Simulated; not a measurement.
**Magnetic state of hypothetical GdPd2N2 from several starts**

Aim: find out whether hypothetical GdPd2N2 carries moments, and which collinear order costs least.

Calculated with an electronic-structure code; LDA with U = 6 eV on Gd f; plane-wave spin-polarised DFT, collinear, default PAW files, relaxation of atoms and cell.

This is a report of a sequence of runs, with most program output left out.

In doubt: couplings from runs with rigid moments are approximate, which bears on exchange couplings and what follows from them.

### 1. Set-up

The structure is tetragonal, space group I4/mmm (No. 139). The conventional cell has a = 4.001 Å, b = 4.001 Å, c = 10.227 Å, α = 90.00°, β = 90.00°, γ = 90.00°. Nearest to Gd lie 8 N at 3.07 Å. N has 1 N at 2.39 Å and 4 Pd at 2.42 Å and 4 Gd at 3.07 Å nearest. Pd has 4 N at 2.42 Å nearest. invented: CeAs2Pd2 (I4/mmm) with N for As, Gd for Ce. Farther neighbours and most contacts between anions are not listed.

As a file:

```cif
data_structure
_symmetry_space_group_name_H-M 'I4/mmm'
_symmetry_Int_Tables_number 139
_cell_length_a 4.0007
_cell_length_b 4.0007
_cell_length_c 10.2267
_cell_angle_alpha 90.000
_cell_angle_beta 90.000
_cell_angle_gamma 90.000
_cell_volume 163.69
loop_
_atom_site_label
_atom_site_type_symbol
_atom_site_symmetry_multiplicity
_atom_site_Wyckoff_symbol
_atom_site_fract_x
_atom_site_fract_y
_atom_site_fract_z
_atom_site_occupancy
Gd1 Gd 2 a 0.00000 0.00000 0.00000 1
N1 N 4 e 0.50000 0.50000 0.11694 1
Pd1 Pd 4 d 0.50000 0.00000 0.25000 1
```

### 2. A first, coarse relaxation

Cell and atoms are relaxed together, until forces and stress fall under their thresholds.

input.yaml

```yaml
crystal:
  lattice:
    - [-2.000373, 2.000373, 5.113374]
    - [2.000373, -2.000373, 5.113374]
    - [2.000373, 2.000373, -5.113374]
  atoms:
    - { symbol: Gd, position: [0.0, 0.0, 0.0], spin: 7.0 }
    - { symbol: "N", position: [0.616944, 0.616944, 0.0] }
    - { symbol: "N", position: [0.383056, 0.383056, 0.0] }
    - { symbol: Pd, position: [0.25, 0.75, 0.5] }
    - { symbol: Pd, position: [0.75, 0.25, 0.5] }
magnetization:
  spin_polarized: true
kpoints:
  mp_grid: { grid: [8, 8, 8] }
hamiltonian:
  xc: lda
  hubbard: { sites: [{ species: Gd, l: f, u_eff: 6.0 }] }
scf:
  occupations: { method: fermi_dirac, width: 0.1 }
  lower_state_search: "off"
relax:
  adjacent_minimum: "off"
  f_tol: 0.05
  max_steps: 40
  cell: { stress_tol: 0.5 }
```

Started as:

```bash
$ dft run input.yaml --threads 2 --pin off --max-ram 5120MiB --backend cpu --events-out ev --progress --plain --runs-dir out
```

Run time: 2.4 min. Hardware: 2 threads of Arm Neoverse V1, shared host; peak memory 0.72 GiB; 4.7 min of CPU time.

Step by step:

```tsv
step	energy less that of the first step (eV)	largest force component (eV/Å)	pressure (GPa)	volume (Å³)
1	0.0000	0.2882	-25.56	81.84
2	-1.4387	0.2554	-14.10	71.08
3	-1.8766	0.8599	4.36	63.00
4	-1.9643	0.7240	2.27	63.44
5	-2.1589	1.1912	1.22	63.40
6	-2.9693	1.9827	3.46	63.02
7	-1.3336	21.6363	30.44	63.98
8	-3.1501	2.0646	-2.87	65.32
9	-3.3120	0.0356	2.21	64.86
10	-3.3190	0.0292	0.34	65.64
11*	-3.3033	0.0261	0.01	65.64
```

Relaxation steps marked * repeat the geometry before them on a plane-wave basis chosen anew for their cell, so energy and pressure can jump there. Relaxation step 7 was tried and not accepted.

The run keeps the 16 symmetry operations that it works with, so distortions that break them were not tested.

```tsv
conventional cell, symmetrised	before	after	change
a (Å)	4.001	3.702	-7.5 %
b (Å)	4.001	3.702	-7.5 %
c (Å)	10.227	9.580	-6.3 %
volume (Å³/atom)	16.37	13.13	-19.8 %
```

The atoms that moved most (Å, as changes of fractional coordinates times the final cell):

```tsv
atom	dx	dy	dz	length
N2	0.000	0.000	-0.481	0.481
N3	0.000	0.000	0.481	0.481
```

Final coordinates:

```xyz
5
Lattice="-1.8509 1.8509 4.7901 1.8509 -1.8509 4.7901 1.8509 1.8509 -4.7901" Properties=species:S:1:pos:R:3 pbc="T T T"
Gd    0.0000    0.0000    0.0000
N     0.0000    0.0000    5.4297
N     0.0000    0.0000    4.1505
Pd    1.8509    0.0000    2.3951
Pd    0.0000    1.8509    2.3951
```

The relaxation ends with a largest force component of 0.026 eV/Å and a pressure of 0.01 GPa.

### 3. Relaxing the structure

This relaxation starts from the cell in which the run before ended, with a plane-wave basis chosen for that cell.

input.yaml, the sections that differ from step 2:

```yaml
crystal:
  lattice:
    - [-1.8509284, 1.8509284, 4.79014776]
    - [1.8509284, -1.8509284, 4.79014776]
    - [1.8509284, 1.8509284, -4.79014776]
  atoms:
    - { symbol: Gd, position: [0.0, 0.0, 0.0], spin: 7.0 }
    - { symbol: "N", position: [0.56676182, 0.56676182, 0.0] }
    - { symbol: "N", position: [0.43323818, 0.43323818, 0.0] }
    - { symbol: Pd, position: [0.25, 0.75, 0.5] }
    - { symbol: Pd, position: [0.75, 0.25, 0.5] }
kpoints:
  mp_grid: { grid: [12, 12, 12] }
relax:
  adjacent_minimum: "off"
  f_tol: 0.01
  max_steps: 60
  cell: {}
# magnetization, hamiltonian, scf: as in step 2
```

It took 1.7 min on 2 threads; peak memory 1.1 GiB; 3.3 min of CPU time.

Relaxation path:

```tsv
step	energy less that of the first step (eV)	largest force component (eV/Å)	pressure (GPa)	volume (Å³)
1	0.0000	0.0073	-0.02	65.64
2	-0.0001	0.0063	0.01	65.63
3*	-0.0001	0.0060	0.01	65.63
```

Relaxation steps marked * repeat the geometry before them on a plane-wave basis chosen anew for their cell, so energy and pressure can jump there.

Forces are held to the 16 operations that the run works with; a distortion that breaks them can't arise in this run.

```tsv
conventional cell, symmetrised	before	after	change
a (Å)	3.702	3.703	+0.0 %
b (Å)	3.702	3.703	+0.0 %
c (Å)	9.580	9.570	-0.1 %
volume (Å³/atom)	13.13	13.13	-0.0 %
```

The relaxed structure:

```xyz
5
Lattice="-1.8517 1.8517 4.7851 1.8517 -1.8517 4.7851 1.8517 1.8517 -4.7851" Properties=species:S:1:pos:R:3 pbc="T T T"
Gd    0.0000    0.0000    0.0000
N     0.0000    0.0000    5.4246
N     0.0000    0.0000    4.1456
Pd    1.8517    0.0000    2.3926
Pd    0.0000    1.8517    2.3926
```

### 4. Run 1 (ferro +)

The density is converged from the given moments; the state reached depends on that start.

All moments start parallel, the simplest order.

input.yaml, the sections that differ from step 3:

```yaml
crystal:
  lattice:
    - [-1.85165542, 1.85165542, 4.78510876]
    - [1.85165542, -1.85165542, 4.78510876]
    - [1.85165542, 1.85165542, -4.78510876]
  atoms:
    - { symbol: Gd, position: [0.0, 0.0, 0.0], spin: 7.0 }
    - { symbol: "N", position: [0.56682317, 0.56682317, 0.0] }
    - { symbol: "N", position: [0.43317683, 0.43317683, 0.0] }
    - { symbol: Pd, position: [0.25, 0.75, 0.5] }
    - { symbol: Pd, position: [0.75, 0.25, 0.5] }
scf:
  occupations: { method: fermi_dirac, width: 0.1 }
checkpoint:
  write: ground.run
  compress: false
  write_wavefunctions: false
  write_every: 100000
# magnetization, kpoints, hamiltonian: as in step 3
# relax: removed
```

It took 38 s on 2 threads; peak memory 1 GiB.

Site moment by atom:

```tsv
atom	site moment (μB)
Gd1	6.99
N2	-0.01
N3	-0.01
Pd4	0.00
Pd5	0.00
```

The run ends ferromagnetic, with moments up to 6.99 μB.

### 5. Start 2: antiferro q=(0,0,1/2) +−

Wavevectors q are in fractions of the reciprocal vectors of the first cell as typed.

Opposed moments come next; the k mesh has the same density, so that energies compare.

This order needs a doubled cell of 10 atoms.

input.yaml, the sections that differ from step 4:

```yaml
crystal:
  lattice:
    - [-1.85165542, 1.85165542, 4.78510876]
    - [1.85165542, -1.85165542, 4.78510876]
    - [3.70331084, 3.70331084, -9.57021752]
  atoms:
    - { symbol: Gd, position: [0.0, 0.0, 0.0], spin: 7.0 }
    - { symbol: Gd, position: [0.0, 0.0, 0.5], spin: -7.0 }
    - { symbol: "N", position: [0.56682317, 0.56682317, 0.0] }
    - { symbol: "N", position: [0.56682317, 0.56682317, 0.5] }
    - { symbol: "N", position: [0.43317683, 0.43317683, 0.0] }
    - { symbol: "N", position: [0.43317683, 0.43317683, 0.5] }
    - { symbol: Pd, position: [0.25, 0.75, 0.25] }
    - { symbol: Pd, position: [0.25, 0.75, 0.75] }
    - { symbol: Pd, position: [0.75, 0.25, 0.25] }
    - { symbol: Pd, position: [0.75, 0.25, 0.75] }
kpoints:
  mp_grid: { grid: [12, 12, 6] }
# magnetization, hamiltonian, scf, checkpoint: as in step 4
```

Wall time 2.2 min (2 threads); peak memory 2.6 GiB.

Site moment by atom:

```tsv
atom	site moment (μB)
Gd1	6.98
Gd2	-6.98
N3	0.00
N4	0.00
N5	0.00
N6	0.00
Pd7	0.00
Pd8	0.00
Pd9	0.00
Pd10	0.00
```

The run ends antiferromagnetic, with moments up to 6.98 μB, 0.0715 meV an atom below the first run in free energy.

### 6. Order 3, typed as antiferro q=(1/2,1/2,1/2) +−

The cell is doubled to 10 atoms to hold this order.

This run holds the same structure in another cell (a 5.455 → 10.910 Å, b 5.455 → 9.570 Å, c 10.910 → 3.703 Å, α 140.3 → 90.0°, β 140.3 → 70.2°, γ 57.4 → 28.7°).

input.yaml, the sections that differ from step 5:

```yaml
crystal:
  lattice:
    - [-3.70331084, 3.70331084, 9.57021752]
    - [0.0, 0.0, 9.57021752]
    - [0.0, 3.70331084, 0.0]
  atoms:
    - { symbol: Gd, position: [0.0, 0.0, 0.0], spin: 7.0 }
    - { symbol: Gd, position: [0.5, 0.0, 0.0], spin: -7.0 }
    - { symbol: "N", position: [0.0, 0.56682317, 0.0] }
    - { symbol: "N", position: [0.5, 0.56682317, 0.0] }
    - { symbol: "N", position: [0.0, 0.43317683, 0.0] }
    - { symbol: "N", position: [0.5, 0.43317683, 0.0] }
    - { symbol: Pd, position: [0.5, 0.75, 0.5] }
    - { symbol: Pd, position: [0.0, 0.75, 0.5] }
    - { symbol: Pd, position: [0.0, 0.25, 0.5] }
    - { symbol: Pd, position: [0.5, 0.25, 0.5] }
kpoints:
  mp_grid: { grid: [6, 12, 12] }
# magnetization, hamiltonian, scf, checkpoint: as in step 5
```

It took 2.3 min on 2 threads; peak memory 1.9 GiB.

Site moment by atom:

```tsv
atom	site moment (μB)
Gd1	6.99
Gd2	-6.99
N3	0.01
N4	-0.01
N5	0.01
N6	-0.01
Pd7	0.00
Pd8	0.00
Pd9	0.00
Pd10	0.00
```

The run ends antiferromagnetic, with moments up to 6.99 μB, 0.478 meV an atom below the first run in free energy.

### 7. Run 4 (antiferro q=(0,1/2,0) +−)

The cell is doubled to 10 atoms to hold this order.

This run holds the same structure in another cell (a 10.910 → 5.455 Å, b 9.570 → 10.910 Å, c 3.703 → 5.455 Å, α 90.0 → 140.3°, β 70.2 → 140.3°, γ 28.7 → 57.4°).

input.yaml, the sections that differ from step 6:

```yaml
crystal:
  lattice:
    - [-1.85165542, 1.85165542, 4.78510876]
    - [3.70331084, -3.70331084, 9.57021752]
    - [1.85165542, 1.85165542, -4.78510876]
  atoms:
    - { symbol: Gd, position: [0.0, 0.0, 0.0], spin: 7.0 }
    - { symbol: Gd, position: [0.0, 0.5, 0.0], spin: -7.0 }
    - { symbol: "N", position: [0.56682317, 0.283411585, 0.0] }
    - { symbol: "N", position: [0.56682317, 0.783411585, 0.0] }
    - { symbol: "N", position: [0.43317683, 0.216588415, 0.0] }
    - { symbol: "N", position: [0.43317683, 0.716588415, 0.0] }
    - { symbol: Pd, position: [0.25, 0.375, 0.5] }
    - { symbol: Pd, position: [0.25, 0.875, 0.5] }
    - { symbol: Pd, position: [0.75, 0.125, 0.5] }
    - { symbol: Pd, position: [0.75, 0.625, 0.5] }
kpoints:
  mp_grid: { grid: [12, 6, 12] }
# magnetization, hamiltonian, scf, checkpoint: as in step 6
```

Wall time 3.6 min (2 threads); peak memory 3.6 GiB; 7 min of CPU time.

The run ends antiferromagnetic, with moments up to 6.99 μB, 0.225 meV an atom below the first run in free energy.

### 8. Energies of the orders

Lowest of the starts tried; no proof of the ground state. Ranking, by row:

```tsv
typed order	final state	order kept	energy over the lowest (meV an atom)	energy (meV a magnetic atom)	largest moment (μB)	net moment (μB a cell)	atoms
antiferro q=(1/2,1/2,1/2) +-	antiferromagnetic	yes	0	0	6.989	0	10
antiferro q=(0,1/2,0) +-	antiferromagnetic	yes	0.253	1.263	6.988	0	10
antiferro q=(0,0,1/2) +-	antiferromagnetic	yes	0.406	2.031	6.983	0	10
ferro +	ferromagnetic	yes	0.478	2.389	6.99	7.133	5
```

### 9. Do the couplings give these energies?

Couplings from a run on the lowest state (rigid moments), for some of the shells:

```tsv
pair	distance (Å)	mean J (meV)	range within the shell (meV)
Gd–Gd	3.70	0.146	0
Gd–Gd	5.24	-0.0531	0
Gd–Gd	5.45	-0.0636	0
Gd–Gd	7.41	-0.0222	0
Gd–Gd	7.56	-0.0413	0
Gd–Gd	8.28	-0.0335	0
Gd–Gd	9.20	-0.0232	0
Gd–Gd	9.57	-0.0145	0
Gd–Gd	10.26	-0.0200	0
Gd–Gd	11.11	0.0283	0
```

With E = −Σ J e·e over ordered pairs, summed pair by pair out to 11.71 Å, the orders cost (meV a magnetic atom):

```tsv
typed order	self-consistent	from the couplings
antiferro q=(1/2,1/2,1/2) +-	0.0	0.0
antiferro q=(0,1/2,0) +-	1.3	1.4
antiferro q=(0,0,1/2) +-	2.0	1.8
ferro +	2.4	2.6
```

### 10. Results

| Item | Value |
| --- | --- |
| lowest state found | antiferromagnetic (typed antiferro q=(1/2,1/2,1/2) +−) |
| largest site moment in that state | 6.99 μB |
| net moment a cell in that state | 0 μB |
| next state | antiferromagnetic, 1.26 meV a magnetic atom higher |

**Reading.** Of the runs that finished, the antiferromagnetic state from the start «antiferro q=(1/2,1/2,1/2) +−» lies lowest, with moments up to 6.99 μB, 1.3 meV a magnetic atom below the next, another antiferromagnetic state. The two lowest states lie so close that the mesh, the functional or spin–orbit coupling could swap them. The moments on Gd change by no more than 1 % between the orders, so they keep their size. A coupling run on the lowest state with moments reads a negative rotation (-0.026 meV a cell at q = (0.14, 0.14, 0.00) of its cell, a point of a coarse mesh), so another order, collinear or not, may lie lower; for orders in the ranking the self-consistent energies outweigh this reading. The couplings rank the orders as the self-consistent runs do; the largest miss is 0.234 meV, on an order at 2.39 meV. Over both relaxations the volume changed by -19.8 %. The shortest Gd–Gd distance went from 4.00 to 3.70 Å.

**Limits.** Only free energies at a smearing of 0.1 eV are compared; with states at the Fermi level the differences shift at zero width. Only the starts of this study were tried; further patterns, canted and longer-period orders are not in the ranking. The 4f shell is half filled, so it carries no orbital moment to first order.

[Logs and program files are shortened in this print: banners, set-up blocks, solver, clock and traceback lines can be left out without a mark of their own.]

[Logs are printed without paths, hosts, clocks, repeated set-up lines and the standing remarks that a program may print on its own settings, such as how far it seeks lower states.]

[Hosts, paths, dates, database ids (printed as entryN), source tags and the programs' standing remarks are cut or masked in the printed files.]

[Where a cell is said to come from a database of computed structures, the database is the Materials Project.]
